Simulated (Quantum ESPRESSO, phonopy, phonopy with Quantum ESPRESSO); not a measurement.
# Grüneisen parameters and expansion of NaCl (Fm-3m), part 2 of 2

Which modes of NaCl drive its thermal expansion?

What experiment has found for this phase:
- volume expansion coefficient 121.2 1e-6/K near room temperature (given in “Descriptors for thermal expansion in solids”, 2017, arXiv:1701.03966)
- volume expansion coefficient 119.1 1e-6/K and heat capacity C_P per formula unit 50.54 J/mol/K near room temperature (given in “High-Throughput Prediction of Finite-Temperature Properties using the Quasi-Harmonic Approximation”, 2016, arXiv:1603.06924)

Quantum ESPRESSO 7.5; DFT PBEsol, scalar-relativistic, plane waves, GBRV ultrasoft pseudopotentials.

So far. Step 16 (Lattice dynamics at this volume, V/V0 0.985): The time given is that of the 2 pw.x runs on displaced cells behind this step, not all of which are shown. Step 17 (Ground state at this cell, V/V0 1.03): The run ends at a pressure of -0.92 GPa.

The database entry behind the starting cell differs from later determinations by our own check (an axis about 0.4 % short against later determinations), so it need not match the best structure at ambient conditions.

## 18. Zone-centre response

Contents of ph.in:

```
phonons
 &inputph
    prefix='x',
    outdir='./tmp',
    fildyn='x.dyn',
    tr2_ph=1.0d-18,
    epsil=.true.,
 /
0.000000000 0.000000000 0.000000000
```

Contents of scf.in:

```
 &control
    calculation='scf',
    prefix='x',
    outdir='./tmp',
    pseudo_dir='./pseudo',
    tprnfor=.true.,
    tstress=.true.,
 /
 &system
    ibrav=0,
    nat=2,
    ntyp=2,
    ecutwfc=34.0,
    ecutrho=204.0,
    occupations='fixed',
    nbnd=10,
 /
 &electrons
    conv_thr=1.0d-12,
    mixing_beta=0.7,
    electron_maxstep=100,
 /
ATOMIC_SPECIES
 Na     22.9898  Na.upf
 Cl     35.4500  Cl.upf
CELL_PARAMETERS angstrom
     0.000000000    2.816087236    2.816087236
     2.816087236    0.000000000    2.816087236
     2.816087236    2.816087236    0.000000000
ATOMIC_POSITIONS crystal
 Na     0.000000000   0.000000000   0.000000000
 Cl     0.500000000   0.500000000   0.500000000
K_POINTS automatic
 8 8 8 0 0 0
```

Command:

```
OMP_NUM_THREADS=1 mpirun -n 8 ph.x -nk 8 -in ph.in > ph.out
```

The job ended after 16 s (8 MPI ranks of Intel Xeon 6975P-C (Granite Rapids), shared host).

ε∞:

```
2.56 0.00 0.00
0.00 2.56 0.00
0.00 0.00 2.56
```

The Born charges sum to zero within 0.028 e; the rest is removed before use. Acoustic frequencies in this log differ from zero by the error of the sum rule, which ph.x does not impose. This version of ph.x has a suspected fault in its gradient-corrected response, so the tensors carry some doubt.

## 19. A displaced supercell

System of this step: NaCl. The cell holds 54 atoms: 27 Na and 27 Cl. Its edges and angles: a = 11.948 Å, b = 11.948 Å, c = 11.948 Å, α = 60.0°, β = 60.0°, γ = 60.0°. It derives from NaCl, repeated 3×3×3.

Contents of disp-00001.in:

```
 &control
    calculation='scf',
    prefix='x',
    outdir='./tmp',
    pseudo_dir='./pseudo',
    tprnfor=.true.,
    disk_io='none',
 /
 &system
    ibrav=0,
    nat=54,
    ntyp=2,
    ecutwfc=34.0,
    ecutrho=204.0,
    occupations='fixed',
    nbnd=218,
 /
 &electrons
    conv_thr=1.0d-11,
    mixing_beta=0.7,
    electron_maxstep=100,
 /
ATOMIC_SPECIES
 Na     22.9898  Na.upf
 Cl     35.4500  Cl.upf
CELL_PARAMETERS angstrom
     0.000000000    8.448261709    8.448261709
     8.448261709    0.000000000    8.448261709
     8.448261709    8.448261709    0.000000000
ATOMIC_POSITIONS crystal
 Na     0.001673970   0.000000000   0.000000000
 Na     0.333333333   0.000000000   0.000000000
 Na     0.666666667   0.000000000   0.000000000
 Na     0.000000000   0.333333333   0.000000000
 Na     0.333333333   0.333333333   0.000000000
 Na     0.666666667   0.333333333   0.000000000
 Na     0.000000000   0.666666667   0.000000000
 Na     0.333333333   0.666666667   0.000000000
[... 42 atom lines left out ...]
 Cl     0.833333333   0.500000000   0.833333333
 Cl     0.166666667   0.833333333   0.833333333
 Cl     0.500000000   0.833333333   0.833333333
 Cl     0.833333333   0.833333333   0.833333333
K_POINTS automatic
 2 2 2 0 0 0
```

Command:

```
OMP_NUM_THREADS=1 mpirun -n 4 pw.x -nk 4 -in disp-00001.in > disp-00001.out
```

The job ended after 8.7 min (4 MPI ranks; 35 min of CPU time).

## 20. Lattice dynamics at this volume, V/V0 1.03

This step: DFT PBEsol, scalar-relativistic, plane waves, GBRV ultrasoft pseudopotentials (phonopy with Quantum ESPRESSO 4.10.0 / 7.5).

It took 8.7 min on 8 threads; 69 min of CPU time.

Phonopy, LO-TO term from ph.x's tensors. Phonon branches along the path, in cm⁻¹:

```tsv
point	branch 1	branch 2	branch 3	branch 4	branch 5	branch 6
Γ	0	0	0	162	162	254
halfway	58	58	129	167	167	205
X	83	83	130	167	167	178
halfway	87	97	129	164	169	177
U	97	123	128	156	172	176
jump to K	97	123	128	156	172	176
halfway	70	90	123	139	170	223
Γ	0	0	0	162	162	254
halfway	68	68	105	153	153	240
L	113	113	135	135	169	213
halfway	109	115	141	148	168	190
W	114	114	131	151	174	174
halfway	94	105	127	163	170	177
X	83	83	130	167	167	178
```

No mode is imaginary beyond numerical noise along the path. The highest zone-centre mode (no LO–TO term) moved by -7.2 % for a volume change of +3.0 %.

The time given is that of the 2 pw.x runs on displaced cells behind this step, not all of which are shown.

## 21. Ground state at this cell, V/V0 0.97

This step: DFT PBEsol, scalar-relativistic, plane waves, GBRV ultrasoft pseudopotentials (Quantum ESPRESSO 7.5).

System of this step: NaCl. Symmetry: Fm-3m, No. 225, cubic system. Conventional cell: a = 5.521 Å, b = 5.521 Å, c = 5.521 Å, α = 90.00°, β = 90.00°, γ = 90.00°. Na has 6 Cl at 2.76 Å nearest. Nearest to Cl lie 6 Na at 2.76 Å. Farther neighbours and most contacts between anions are not listed.

scf.in, as its differences from that of step 18:

```diff
@@ -26,5 +26,5 @@
 CELL_PARAMETERS angstrom
-     0.000000000    2.816087236    2.816087236
-     2.816087236    0.000000000    2.816087236
-     2.816087236    2.816087236    0.000000000
+     0.000000000    2.760308402    2.760308402
+     2.760308402    0.000000000    2.760308402
+     2.760308402    2.760308402    0.000000000
 ATOMIC_POSITIONS crystal
```

Command:

```
OMP_NUM_THREADS=1 mpirun -n 8 pw.x -nk 8 -in scf.in > scf.out
```

Run time: 2.1 s. Hardware: 8 MPI ranks; 15 s of CPU time.

The run ends at a pressure of 0.74 GPa.

## 22. Zone-centre response

ph.in is that of step 18.

scf.in is that of step 21.

Command:

```
OMP_NUM_THREADS=1 mpirun -n 8 ph.x -nk 8 -in ph.in > ph.out
```

Elapsed: 16 s, on 8 MPI ranks; 2.1 min of CPU time.

ε∞:

```
2.61 0.00 0.00
0.00 2.61 0.00
0.00 0.00 2.61
```

The Born charges sum to zero within 0.028 e; the rest is removed before use. Acoustic frequencies in this log differ from zero by the error of the sum rule, which ph.x does not impose. This version of ph.x has a suspected fault in its gradient-corrected response, so the tensors carry some doubt.

## 23. Forces on a displaced cell

System of this step: NaCl. The cell holds 54 atoms: 27 Na and 27 Cl. Cell: a = 11.711 Å, b = 11.711 Å, c = 11.711 Å, α = 60.0°, β = 60.0°, γ = 60.0°. It derives from NaCl, repeated 3×3×3.

disp-00001.in, as its differences from that of step 19:

```diff
@@ -26,7 +26,7 @@
 CELL_PARAMETERS angstrom
-     0.000000000    8.448261709    8.448261709
-     8.448261709    0.000000000    8.448261709
-     8.448261709    8.448261709    0.000000000
+     0.000000000    8.280925207    8.280925207
+     8.280925207    0.000000000    8.280925207
+     8.280925207    8.280925207    0.000000000
 ATOMIC_POSITIONS crystal
- Na     0.001673970   0.000000000   0.000000000
+ Na     0.001707797   0.000000000   0.000000000
  Na     0.333333333   0.000000000   0.000000000
```

Command:

```
OMP_NUM_THREADS=1 mpirun -n 4 pw.x -nk 4 -in disp-00001.in > disp-00001.out
```

Run time: 8.5 min. Hardware: 4 MPI ranks; 34 min of CPU time.

## 24. Phonons, V/V0 0.97

This step: DFT PBEsol, scalar-relativistic, plane waves, GBRV ultrasoft pseudopotentials (phonopy with Quantum ESPRESSO 4.10.0 / 7.5).

Wall time 8.5 min (8 threads); 68 min of CPU time.

No mode is imaginary beyond numerical noise along the path. The highest zone-centre mode (no LO–TO term) moved by +7.6 % for a volume change of -3.0 %.

The time given is that of the 2 pw.x runs on displaced cells behind this step, not all of which are shown.

## 25. Ground state at this cell, V/V0 1.05

This step: DFT PBEsol, scalar-relativistic, plane waves, GBRV ultrasoft pseudopotentials (Quantum ESPRESSO 7.5).

System of this step: NaCl. The structure is cubic, space group Fm-3m (No. 225). The conventional cell has a = 5.668 Å, b = 5.668 Å, c = 5.668 Å, α = 90.00°, β = 90.00°, γ = 90.00°. Nearest to Na lie 6 Cl at 2.83 Å. Nearest to Cl lie 6 Na at 2.83 Å. Farther neighbours and most contacts between anions are not listed.

scf.in, as its differences from that of step 22:

```diff
@@ -26,5 +26,5 @@
 CELL_PARAMETERS angstrom
-     0.000000000    2.760308402    2.760308402
-     2.760308402    0.000000000    2.760308402
-     2.760308402    2.760308402    0.000000000
+     0.000000000    2.834197620    2.834197620
+     2.834197620    0.000000000    2.834197620
+     2.834197620    2.834197620    0.000000000
 ATOMIC_POSITIONS crystal
```

Command:

```
OMP_NUM_THREADS=1 mpirun -n 8 pw.x -nk 8 -in scf.in > scf.out
```

Run time: 2.1 s. Hardware: 8 MPI ranks; 15 s of CPU time.

The run ends at a pressure of -1.35 GPa.

## 26. Born charges and dielectric tensor

ph.in is that of step 22.

scf.in is that of step 25.

Command:

```
OMP_NUM_THREADS=1 mpirun -n 8 ph.x -nk 8 -in ph.in > ph.out
```

Elapsed: 16 s, on 8 MPI ranks; 2.1 min of CPU time.

ε∞:

```
2.54 0.00 0.00
0.00 2.54 0.00
0.00 0.00 2.54
```

The Born charges sum to zero within 0.028 e; the rest is removed before use. Acoustic frequencies in this log differ from zero by the error of the sum rule, which ph.x does not impose. This version of ph.x has a suspected fault in its gradient-corrected response, so the tensors carry some doubt.

## 27. A displaced supercell

System of this step: NaCl. The cell holds 54 atoms: 27 Na and 27 Cl. Its edges and angles: a = 12.024 Å, b = 12.024 Å, c = 12.024 Å, α = 60.0°, β = 60.0°, γ = 60.0°. It derives from NaCl, repeated 3×3×3.

disp-00001.in, as its differences from that of step 23:

```diff
@@ -26,7 +26,7 @@
 CELL_PARAMETERS angstrom
-     0.000000000    8.280925207    8.280925207
-     8.280925207    0.000000000    8.280925207
-     8.280925207    8.280925207    0.000000000
+     0.000000000    8.502592860    8.502592860
+     8.502592860    0.000000000    8.502592860
+     8.502592860    8.502592860    0.000000000
 ATOMIC_POSITIONS crystal
- Na     0.001707797   0.000000000   0.000000000
+ Na     0.001663273   0.000000000   0.000000000
  Na     0.333333333   0.000000000   0.000000000
```

Command:

```
OMP_NUM_THREADS=1 mpirun -n 4 pw.x -nk 4 -in disp-00001.in > disp-00001.out
```

Wall time 9 min (4 MPI ranks).

## 28. Phonons, V/V0 1.05

This step: DFT PBEsol, scalar-relativistic, plane waves, GBRV ultrasoft pseudopotentials (phonopy with Quantum ESPRESSO 4.10.0 / 7.5).

Elapsed: 9 min, on 8 threads.

No mode is imaginary beyond numerical noise along the path. The highest zone-centre mode (no LO–TO term) moved by -11.8 % for a volume change of +5.0 %.

The time given is that of the 2 pw.x runs on displaced cells behind this step, not all of which are shown.

## 29. How the modes move with volume

This step: DFT PBEsol, scalar-relativistic, plane waves, GBRV ultrasoft pseudopotentials (phonopy 4.10.0).

Numbers from this step:

| Quantity | Value |
| --- | --- |
| share of modes with a negative Grüneisen parameter | 0.037 |

Mean Grüneisen, by row:

```tsv
T (K)	heat-capacity-weighted mean	root mean square
50	1.327	1.583
100	1.535	1.742
200	1.592	1.782
300	1.603	1.79
500	1.608	1.793
800	1.61	1.795
```

Mean mode Grueneisen parameter against wavenumber:

```tsv
wavenumber (cm⁻¹)	mean mode Grueneisen parameter
4	-
13	-0.137
30	0.863
39	0.949
57	1.13
65	0.811
74	0.831
91	0.812
100	0.979
109	1.07
126	1.05
135	1.16
152	2.01
161	2.07
170	2.27
187	2.37
196	1.7
205	1.41
222	1.16
231	1.14
248	1.12
257	1.12
```

Volume series, by row:

```tsv
V/V0	V (Å³/atom)	pressure (GPa)	E - E0 (meV/atom)	gap (eV)	zero-point energy (meV/atom)	lowest on the path (cm⁻¹)	highest at Gamma without the LO-TO term (cm⁻¹)
0.97	21.03	0.737	3.801	5.177	28.75	0	187.5
0.985	21.36	0.272	1.412	5.116	28.01	0	180.8
1	21.68	-0.159	0	5.058	27.29	0	174.3
1.015	22.01	-0.552	-0.602	5.002	26.59	0	167.9
1.03	22.33	-0.921	-0.303	4.948	25.91	0	161.8
1.05	22.77	-1.347	0.975	4.879	25.04	0	153.7
```

Optical frequency at Gamma without the LO-TO term, mode 4 against V/V0:

```tsv
V/V0	optical frequency at Gamma without the LO-TO term, mode 4 (cm⁻¹)
0.9700	187
0.9850	181
1.0000	174
1.0150	168
1.0300	162
1.0500	154
```

Grüneisen at points, by row:

```tsv
point	branch	frequency (cm⁻¹)	mode Grüneisen parameter
Γ	4	174.3	2.46
Γ	6	262	1.13
X	1	82.7	-0.17
X	3	130.8	0.05
X	4	181	2.6
X	6	192.3	2.58
U	1	99.8	0.92
U	2	123.3	-0.05
U	3	130.8	0.73
U	4	168.6	2.56
U	5	184.1	2.22
U	6	190.2	2.59
K	1	99.8	0.92
K	2	123.3	-0.05
K	3	130.8	0.73
K	4	168.6	2.56
K	5	184.1	2.22
K	6	190.2	2.59
L	1	120.7	2.23
L	3	144.3	2.18
L	5	175.8	1.33
L	6	220.2	1.12
W	1	114.1	-0.08
W	3	138.6	1.85
W	4	159.9	1.85
W	5	188	2.58
```

## 30. Free-energy fit

Table of energy (each curve on its own zero) by volume; values in meV/atom:

```tsv
volume (Å³/atom)	static	F at 0 K	F at 300 K	F at 900 K
21.032	4.4	6.21	9.43	18.8
21.357	2.01	3.09	5.08	10.8
21.682	0.6	0.96	1.7	3.78
22.007	0	-0.34	-0.87	-2.48
22.332	0.3	-0.72	-2.54	-7.85
22.766	1.58	-0.32	-3.9	-14.2
```

## 31. Outcome

| Quantity | Value |
| --- | --- |
| mean mode Grüneisen parameter at 300 K | 1.60 |

**Reading.** The free-energy minimum reaches the edge of the computed volumes already at low temperature, so no expansion is given. The heat-capacity-weighted Grüneisen parameter goes from 1.33 at 50 K to 1.61 at 800 K; 4 % of the modes stiffen on expansion. Weighting γ by the density of states and each mode's heat capacity at 300 K, modes below 90 cm⁻¹ give about 6 % of the sum of γC that drives the expansion, those up to 180 cm⁻¹ 65 % and the rest 29 %. Among the labelled points γ is largest for branch 4 at X (181 cm⁻¹, 2.6) and most negative for branch 1 at X (82.7 cm⁻¹, -0.17).

[Logs are printed without paths, hosts, clocks, repeated set-up lines and the standing remarks that a program may print on its own settings, such as how far it seeks lower states.]

[Hosts, paths, dates, database ids (printed as entryN), source tags and the programs' standing remarks are cut or masked in the printed files.]

[A step with changed settings may run another functional than the one named; its input shows which.]

[Pressures of single members of a volume series are the stress at the run's cutoff; with an incomplete basis they can lie off −dE/dV of the same runs, and they are not shown converged.]
